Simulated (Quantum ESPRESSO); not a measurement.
# Sr3Cr2O8: which magnetic order is lowest

Wanted: the moments of Sr3Cr2O8 and the energy of each order that was tried.

Calculated with Quantum ESPRESSO 7.5; PBE with U = 3.5 eV on Cr d (ortho-atomic projectors); plane waves with GBRV 1.5 PBE potentials, no spin-orbit coupling.

## Step 1: Set-up

It takes space group R-3m (No. 166, trigonal). Conventional cell: a = 5.562 Å, b = 5.562 Å, c = 20.221 Å, α = 90.00°, β = 90.00°, γ = 120.00°. Nearest to Sr lie 6 O at 2.61 Å. Nearest to Sr lie 10 O at 2.43 to 2.84 Å. Cr has 4 O at 1.66 to 1.75 Å nearest. Nearest to O lie 1 Cr at 1.66 Å and 1 Sr at 2.43 Å. Nearest to O lie 1 Cr at 1.75 Å and 4 Sr at 2.57 to 2.84 Å. Farther neighbours and most contacts between anions are not listed.

The cell comes from the Crystallography Open Database.

## Step 2: Start 1: ferro ++

The signs are those of the starting moments on the seeded atoms, the atoms that are given a moment.

The input, pw.in:

```
&CONTROL
  calculation = 'scf'
  prefix = 'pwscf'
  outdir = './tmp'
  pseudo_dir = './pseudo'
  disk_io = 'nowf'
  tprnfor = .true.
  tstress = .true.
/
&SYSTEM
  ibrav = 0
  celldm(1) = 8
  nat = 13
  ntyp = 3
  ecutwfc = 40
  ecutrho = 280
  nbnd = 72
  occupations = 'smearing'
  smearing = 'fd'
  degauss = 0.00734986
  nspin = 2
  starting_magnetization(1) = 0
  starting_magnetization(2) = 0.2143
  starting_magnetization(3) = 0
/
&ELECTRONS
  conv_thr = 2.6d-08
  electron_maxstep = 150
  mixing_beta = 0.3
/
ATOMIC_SPECIES
Sr     87.6200 sr_pbe_v1.uspp.F.UPF
Cr     51.9961 cr_pbe_v1.5.uspp.F.UPF
O      15.9990 o_pbe_v1.2.uspp.F.UPF
CELL_PARAMETERS alat
   0.6569160440730    0.3792706548767    1.5921722111999
  -0.6569160440730    0.3792706548767    1.5921722111999
   0.0000000000000   -0.7585413097534    1.5921722111999
ATOMIC_POSITIONS crystal
Sr      0.0000000000    0.0000000000    0.0000000000
Sr      0.2030000000    0.2030000000    0.2030000000
Sr      0.7970000000    0.7970000000    0.7970000000
Cr      0.4050000000    0.4050000000    0.4050000000
Cr      0.5950000000    0.5950000000    0.5950000000
O       0.3230000000    0.3230000000    0.3230000000
O       0.6770000000    0.6770000000    0.6770000000
O       0.7330000000    0.2250000000    0.7330000000
O       0.7330000000    0.7330000000    0.2250000000
O       0.2250000000    0.7330000000    0.7330000000
O       0.2670000000    0.7750000000    0.2670000000
O       0.7750000000    0.2670000000    0.2670000000
O       0.2670000000    0.2670000000    0.7750000000
K_POINTS automatic
6 6 6 0 0 0
HUBBARD {ortho-atomic}
U Cr-3d 3.5000
```

The run is started by

```console
> OMP_NUM_THREADS=1 mpirun -n 4 pw.x -nk 4 -in pw.in > pw.out
```

Output:

```text
Program PWSCF v.7.5 starts

     Message from routine setup:
     using ibrav=0 with symmetry is DISCOURAGED, use correct ibrav instead

     K-points division:     npool     =       4
     Subspace diagonalization in iterative solution of the eigenvalue problem:

     G-vector sticks info
     --------------------
     sticks:   dense  smooth     PW     G-vecs:    dense   smooth      PW
     Sum        3059    1761    523                96337    41637    6797

     Using Slab Decomposition

     bravais-lattice index     =            0
     lattice parameter (alat)  =       8.0000  a.u.
     unit-cell volume          =    1218.6258 (a.u.)^3
     number of atoms/cell      =           13
     number of atomic types    =            3
     number of electrons       =       106.00
     number of Kohn-Sham states=           72
     kinetic-energy cutoff     =      40.0000  Ry
     charge density cutoff     =     280.0000  Ry
     scf convergence threshold =      2.6E-08
     mixing beta               =       0.3000
     number of iterations used =            8  plain     mixing
     Exchange-correlation= SLA  PW   PBE  PBE
                           (   1   4   3   4   0   0   0)
     Hubbard projectors: ortho-atomic
     Hubbard parameters of DFT+U (Dudarev formulation) in eV:
     U(Cr-3d) =  3.5000

     Internal variables: lda_plus_u =T, lda_plus_u_kind = 0

     Internal variables: orbital_resolved =F, hub_pot_fix =F, apply_U = F

     celldm(1)=   8.000000  celldm(2)=   0.000000  celldm(3)=   0.000000
     celldm(4)=   0.000000  celldm(5)=   0.000000  celldm(6)=   0.000000

     crystal axes: (cart. coord. in units of alat)
               a(1) = (   0.656916   0.379271   1.592172 )
               a(2) = (  -0.656916   0.379271   1.592172 )
               a(3) = (   0.000000  -0.758541   1.592172 )

     reciprocal axes: (cart. coord. in units 2 pi/alat)
               b(1) = (  0.761132  0.439440  0.209358 )
               b(2) = ( -0.761132  0.439440  0.209358 )
               b(3) = (  0.000000 -0.878880  0.209358 )

     PseudoPot. # 1 for Sr read from file:
     sr_pbe_v1.uspp.F.UPF
     Pseudo is Ultrasoft + core correction, Zval = 10.0
     Generated by new atomic code, or converted to UPF format
     Using radial grid of  883 points,  6 beta functions with:
                l(1) =   0
                l(2) =   0
                l(3) =   1
                l(4) =   1
                l(5) =   2
                l(6) =   2
     Q(r) pseudized with  6 coefficients,  rinner =    1.400   1.400   1.400
                                                       1.400   1.400

     PseudoPot. # 2 for Cr read from file:
     cr_pbe_v1.5.uspp.F.UPF
     Pseudo is Ultrasoft + core correction, Zval = 14.0
     Generated by new atomic code, or converted to UPF format
     Using radial grid of  857 points,  6 beta functions with:
                l(1) =   0
                l(2) =   0
                l(3) =   1
                l(4) =   1
                l(5) =   2
                l(6) =   2
     Q(r) pseudized with  8 coefficients,  rinner =    0.950   0.950   0.950
                                                       0.950   0.950

     PseudoPot. # 3 for O  read from file:
     o_pbe_v1.2.uspp.F.UPF
     Pseudo is Ultrasoft + core correction, Zval =  6.0
     Generated by new atomic code, or converted to UPF format
     Using radial grid of  737 points,  5 beta functions with:
                l(1) =   0
                l(2) =   0
                l(3) =   1
                l(4) =   1
                l(5) =   2
     Q(r) pseudized with  8 coefficients,  rinner =    0.900   0.900   0.900
                                                       0.900   0.900

     atomic species   valence    mass     pseudopotential
     Sr               10.00    87.62000     Sr( 1.00)
     Cr               14.00    51.99610     Cr( 1.00)
     O                 6.00    15.99900     O ( 1.00)

     Starting magnetic structure
     atomic species   magnetization
     Sr              0.000
     Cr              0.214
     O               0.000

     12 Sym. Ops., with inversion, found

   Cartesian axes

     site n.     atom                  positions (alat units)
         1        Sr     tau(   1) = (   0.0000000   0.0000000   0.0000000  )
         2        Sr     tau(   2) = (  -0.0000000  -0.0000000   0.9696329  )
         3        Sr     tau(   3) = (  -0.0000000  -0.0000000   3.8068838  )
         4        Cr     tau(   4) = (   0.0000000  -0.0000000   1.9344892  )
         5        Cr     tau(   5) = (  -0.0000000   0.0000000   2.8420274  )
         6        O      tau(   6) = (   0.0000000   0.0000000   1.5428149  )
         7        O      tau(   7) = (  -0.0000000  -0.0000000   3.2337018  )
         8        O      tau(   8) = (   0.3337134  -0.1926695   2.6923632  )
         9        O      tau(   9) = (   0.0000000   0.3853390   2.6923632  )
        10        O      tau(  10) = (  -0.3337134  -0.1926695   2.6923632  )
        11        O      tau(  11) = (  -0.3337134   0.1926695   2.0841534  )
        12        O      tau(  12) = (   0.3337134   0.1926695   2.0841534  )
        13        O      tau(  13) = (  -0.0000000  -0.3853390   2.0841534  )

     number of k points=    32  Fermi-Dirac smearing, width (Ry)=  0.0073
                       cart. coord. in units 2pi/alat
        k(    1) = (   0.0000000   0.0000000   0.0000000), wk =   0.0046296
        k(    2) = (   0.0000000  -0.1464800   0.0348929), wk =   0.0277778
        k(    3) = (   0.0000000  -0.2929599   0.0697859), wk =   0.0277778
        k(    4) = (   0.0000000   0.4394399  -0.1046788), wk =   0.0138889
        k(    5) = (  -0.1268554  -0.0732400   0.0697859), wk =   0.0277778
        [... 27 further k-points ...]

     Dense  grid:    96337 G-vectors     FFT dimensions: (  75,  75,  75)

     Smooth grid:    41637 G-vectors     FFT dimensions: (  60,  60,  60)

     Check: negative core charge=   -0.000004
     Generating pointlists ...
     new r_m :   0.2364 (alat units)  1.8915 (a.u.) for type    1
     new r_m :   0.1616 (alat units)  1.2925 (a.u.) for type    2
     new r_m :   0.1616 (alat units)  1.2925 (a.u.) for type    3

     Initial potential from superposition of free atoms

     starting charge     103.8990, renormalised to     106.0000

     negative rho (up, down):  9.890E-02 9.833E-02

     STARTING HUBBARD OCCUPATIONS:

     =================== HUBBARD OCCUPATIONS ===================
     ------------------------ ATOM    4 ------------------------
     Tr[ns(  4)] (up, down, total) =   3.40000  0.00000  3.40000
     Atomic magnetic moment for atom   4 =   3.40000
     [... lines left out ...]
     ------------------------ ATOM    5 ------------------------
     Tr[ns(  5)] (up, down, total) =   3.40000  0.00000  3.40000
     Atomic magnetic moment for atom   5 =   3.40000
     [... lines left out ...]
     Number of occupied Hubbard levels =    6.8000

     Atomic wfc used for Hubbard projectors are orthogonalized

     Starting wfcs are   91 randomized atomic wfcs

     Self-consistent Calculation

     iteration #  1     ecut=    40.00 Ry     beta= 0.30
     Davidson diagonalization with overlap
     ethr =  1.00E-02,  avg # of iterations =  2.4

     =================== HUBBARD OCCUPATIONS ===================
     ------------------------ ATOM    4 ------------------------
     Tr[ns(  4)] (up, down, total) =   2.25400  0.70096  2.95496
     Atomic magnetic moment for atom   4 =   1.55304
     [... lines left out ...]
     ------------------------ ATOM    5 ------------------------
     Tr[ns(  5)] (up, down, total) =   2.25400  0.70096  2.95496
     Atomic magnetic moment for atom   5 =   1.55304
     [... lines left out ...]
     Number of occupied Hubbard levels =    5.9099

     negative rho (up, down):  9.826E-02 9.906E-02

     total energy              =    -819.39410886 Ry
     estimated scf accuracy    <       4.46044792 Ry

     total magnetization       =     2.00 Bohr mag/cell
     absolute magnetization    =     4.08 Bohr mag/cell

     iteration #  2     ecut=    40.00 Ry     beta= 0.30
     Davidson diagonalization with overlap
     ethr =  4.21E-03,  avg # of iterations =  2.0

     negative rho (up, down):  9.758E-02 9.905E-02

     total energy              =    -819.67324472 Ry
     estimated scf accuracy    <       6.02252579 Ry

     total magnetization       =     2.01 Bohr mag/cell
     absolute magnetization    =     4.65 Bohr mag/cell

     iteration #  3     ecut=    40.00 Ry     beta= 0.30
     Davidson diagonalization with overlap
     ethr =  4.21E-03,  avg # of iterations =  1.5

     negative rho (up, down):  9.768E-02 1.002E-01

     total energy              =    -820.41119828 Ry
     estimated scf accuracy    <       0.51505110 Ry

     total magnetization       =     2.00 Bohr mag/cell
     absolute magnetization    =     3.87 Bohr mag/cell

     [... further iterations left out ...]

     iteration # 12     ecut=    40.00 Ry     beta= 0.30
     Davidson diagonalization with overlap
     ethr =  5.53E-09,  avg # of iterations =  2.5

     negative rho (up, down):  9.941E-02 1.034E-01

     total energy              =    -820.48307099 Ry
     estimated scf accuracy    <       0.00000122 Ry

     total magnetization       =     2.00 Bohr mag/cell
     absolute magnetization    =     3.32 Bohr mag/cell

     iteration # 13     ecut=    40.00 Ry     beta= 0.30
     Davidson diagonalization with overlap
     ethr =  1.16E-09,  avg # of iterations =  2.7

     negative rho (up, down):  9.941E-02 1.034E-01

     total energy              =    -820.48307237 Ry
     estimated scf accuracy    <       0.00000017 Ry

     total magnetization       =     2.00 Bohr mag/cell
     absolute magnetization    =     3.31 Bohr mag/cell

     iteration # 14     ecut=    40.00 Ry     beta= 0.30
     Davidson diagonalization with overlap
     ethr =  1.62E-10,  avg # of iterations =  2.4

     negative rho (up, down):  9.941E-02 1.034E-01

     total energy              =    -820.48307253 Ry
     estimated scf accuracy    <       0.00000006 Ry

     total magnetization       =     2.00 Bohr mag/cell
     absolute magnetization    =     3.31 Bohr mag/cell

     iteration # 15     ecut=    40.00 Ry     beta= 0.30
     Davidson diagonalization with overlap
     ethr =  5.52E-11,  avg # of iterations =  2.4

     negative rho (up, down):  9.941E-02 1.034E-01

     Magnetic moment per site  (integrated on atomic sphere of radius R)
     atom   1 (R=0.236)  charge=  6.9428  magn= -0.0008
     atom   2 (R=0.236)  charge=  6.9592  magn=  0.0013
     atom   3 (R=0.236)  charge=  6.9592  magn=  0.0013
     atom   4 (R=0.162)  charge=  9.7677  magn=  0.9875
     atom   5 (R=0.162)  charge=  9.7677  magn=  0.9875
     atom   6 (R=0.162)  charge=  4.5754  magn= -0.0558
     atom   7 (R=0.162)  charge=  4.5754  magn= -0.0558
     atom   8 (R=0.162)  charge=  4.5497  magn= -0.0698
     atom   9 (R=0.162)  charge=  4.5497  magn= -0.0698
     atom  10 (R=0.162)  charge=  4.5497  magn= -0.0698
     atom  11 (R=0.162)  charge=  4.5497  magn= -0.0698
     atom  12 (R=0.162)  charge=  4.5497  magn= -0.0698
     atom  13 (R=0.162)  charge=  4.5497  magn= -0.0698

     End of self-consistent calculation

     =================== HUBBARD OCCUPATIONS ===================
     ------------------------ ATOM    4 ------------------------
     Tr[ns(  4)] (up, down, total) =   2.73188  1.41227  4.14415
     Atomic magnetic moment for atom   4 =   1.31960
     [... lines left out ...]
     ------------------------ ATOM    5 ------------------------
     Tr[ns(  5)] (up, down, total) =   2.73188  1.41227  4.14415
     Atomic magnetic moment for atom   5 =   1.31960
     [... lines left out ...]
     Number of occupied Hubbard levels =    8.2883

     [... lines left out ...]
     the Fermi energy is     8.8053 ev

!    total energy              =    -820.48307266 Ry
     estimated scf accuracy    <          7.7E-09 Ry
     smearing contrib. (-TS)   =      -0.01373927 Ry
     internal energy E=F+TS    =    -820.46933338 Ry

     The total energy is F=E-TS. E is the sum of the following terms:
     one-electron contribution =    -361.04548741 Ry
     hartree contribution      =     231.16645124 Ry
     xc contribution           =    -158.11448054 Ry
     ewald contribution        =    -533.01371763 Ry
     Hubbard energy            =       0.53790097 Ry

     total magnetization       =     2.00 Bohr mag/cell
     absolute magnetization    =     3.31 Bohr mag/cell

     convergence has been achieved in  15 iterations

     negative rho (up, down):  9.941E-02 1.034E-01

     Forces acting on atoms (cartesian axes, Ry/au):

     atom    1 type  1   force =     0.00000000    0.00000000    0.00000000
     atom    2 type  1   force =    -0.00000000   -0.00000000   -0.00221931
     atom    3 type  1   force =     0.00000000    0.00000000    0.00221931
     atom    4 type  2   force =    -0.00000000    0.00000000    0.08857754
     atom    5 type  2   force =     0.00000000   -0.00000000   -0.08857754
     atom    6 type  3   force =    -0.00000000   -0.00000000   -0.04021878
     atom    7 type  3   force =     0.00000000   -0.00000000    0.04021878
     atom    8 type  3   force =    -0.03004672    0.01734748    0.02039359
     atom    9 type  3   force =     0.00000000   -0.03469496    0.02039359
     atom   10 type  3   force =     0.03004672    0.01734748    0.02039359
     atom   11 type  3   force =     0.03004672   -0.01734748   -0.02039359
     atom   12 type  3   force =    -0.03004672   -0.01734748   -0.02039359
     atom   13 type  3   force =    -0.00000000    0.03469496   -0.02039359

     Total force =     0.169277     Total SCF correction =     0.000148

     Computing stress (Cartesian axis) and pressure

     negative rho (up, down):  9.941E-02 1.034E-01
          total   stress  (Ry/bohr**3)                   (kbar)     P=       14.84
  -0.00000276   0.00000000  -0.00000000           -0.41        0.00       -0.00
   0.00000000  -0.00000276  -0.00000000            0.00       -0.41       -0.00
   0.00000000   0.00000000   0.00030826            0.00        0.00       45.35

=------------------------------------------------------------------------------=
   JOB DONE.
=------------------------------------------------------------------------------=
```

Run time: 13 min. Hardware: 4 MPI ranks of Arm Neoverse N1, shared host; peak memory 1.3 GiB; 51 min of CPU time.

Spin moment in the atom's sphere by atom:

```csv
atom,spin moment in the atom's sphere (μB)
Sr1,-0.001
Sr2,0.001
Sr3,0.001
Cr4,0.988
Cr5,0.988
O6,-0.056
O7,-0.056
O8,-0.070
O9,-0.070
O10,-0.070
O11,-0.070
O12,-0.070
O13,-0.070
```

Numbers from this step:

```
smearing term TS       : 0.1869 eV
pressure               : 1.484 GPa
magnetization          : 2 μB
absolute magnetization : 3.31 μB
final state            : ferromagnetic
```

[end of part 1 of 3]

[Logs and program files are shortened in this print: banners, set-up blocks, solver, clock and traceback lines can be left out without a mark of their own.]

[Logs are printed without paths, hosts, clocks, repeated set-up lines and the standing remarks that a program may print on its own settings, such as how far it seeks lower states.]

[Hosts, paths, dates, database ids (printed as entryN), source tags and the programs' standing remarks are cut or masked in the printed files.]

[Where a cell is said to come from a database of computed structures, the database is the Materials Project.]
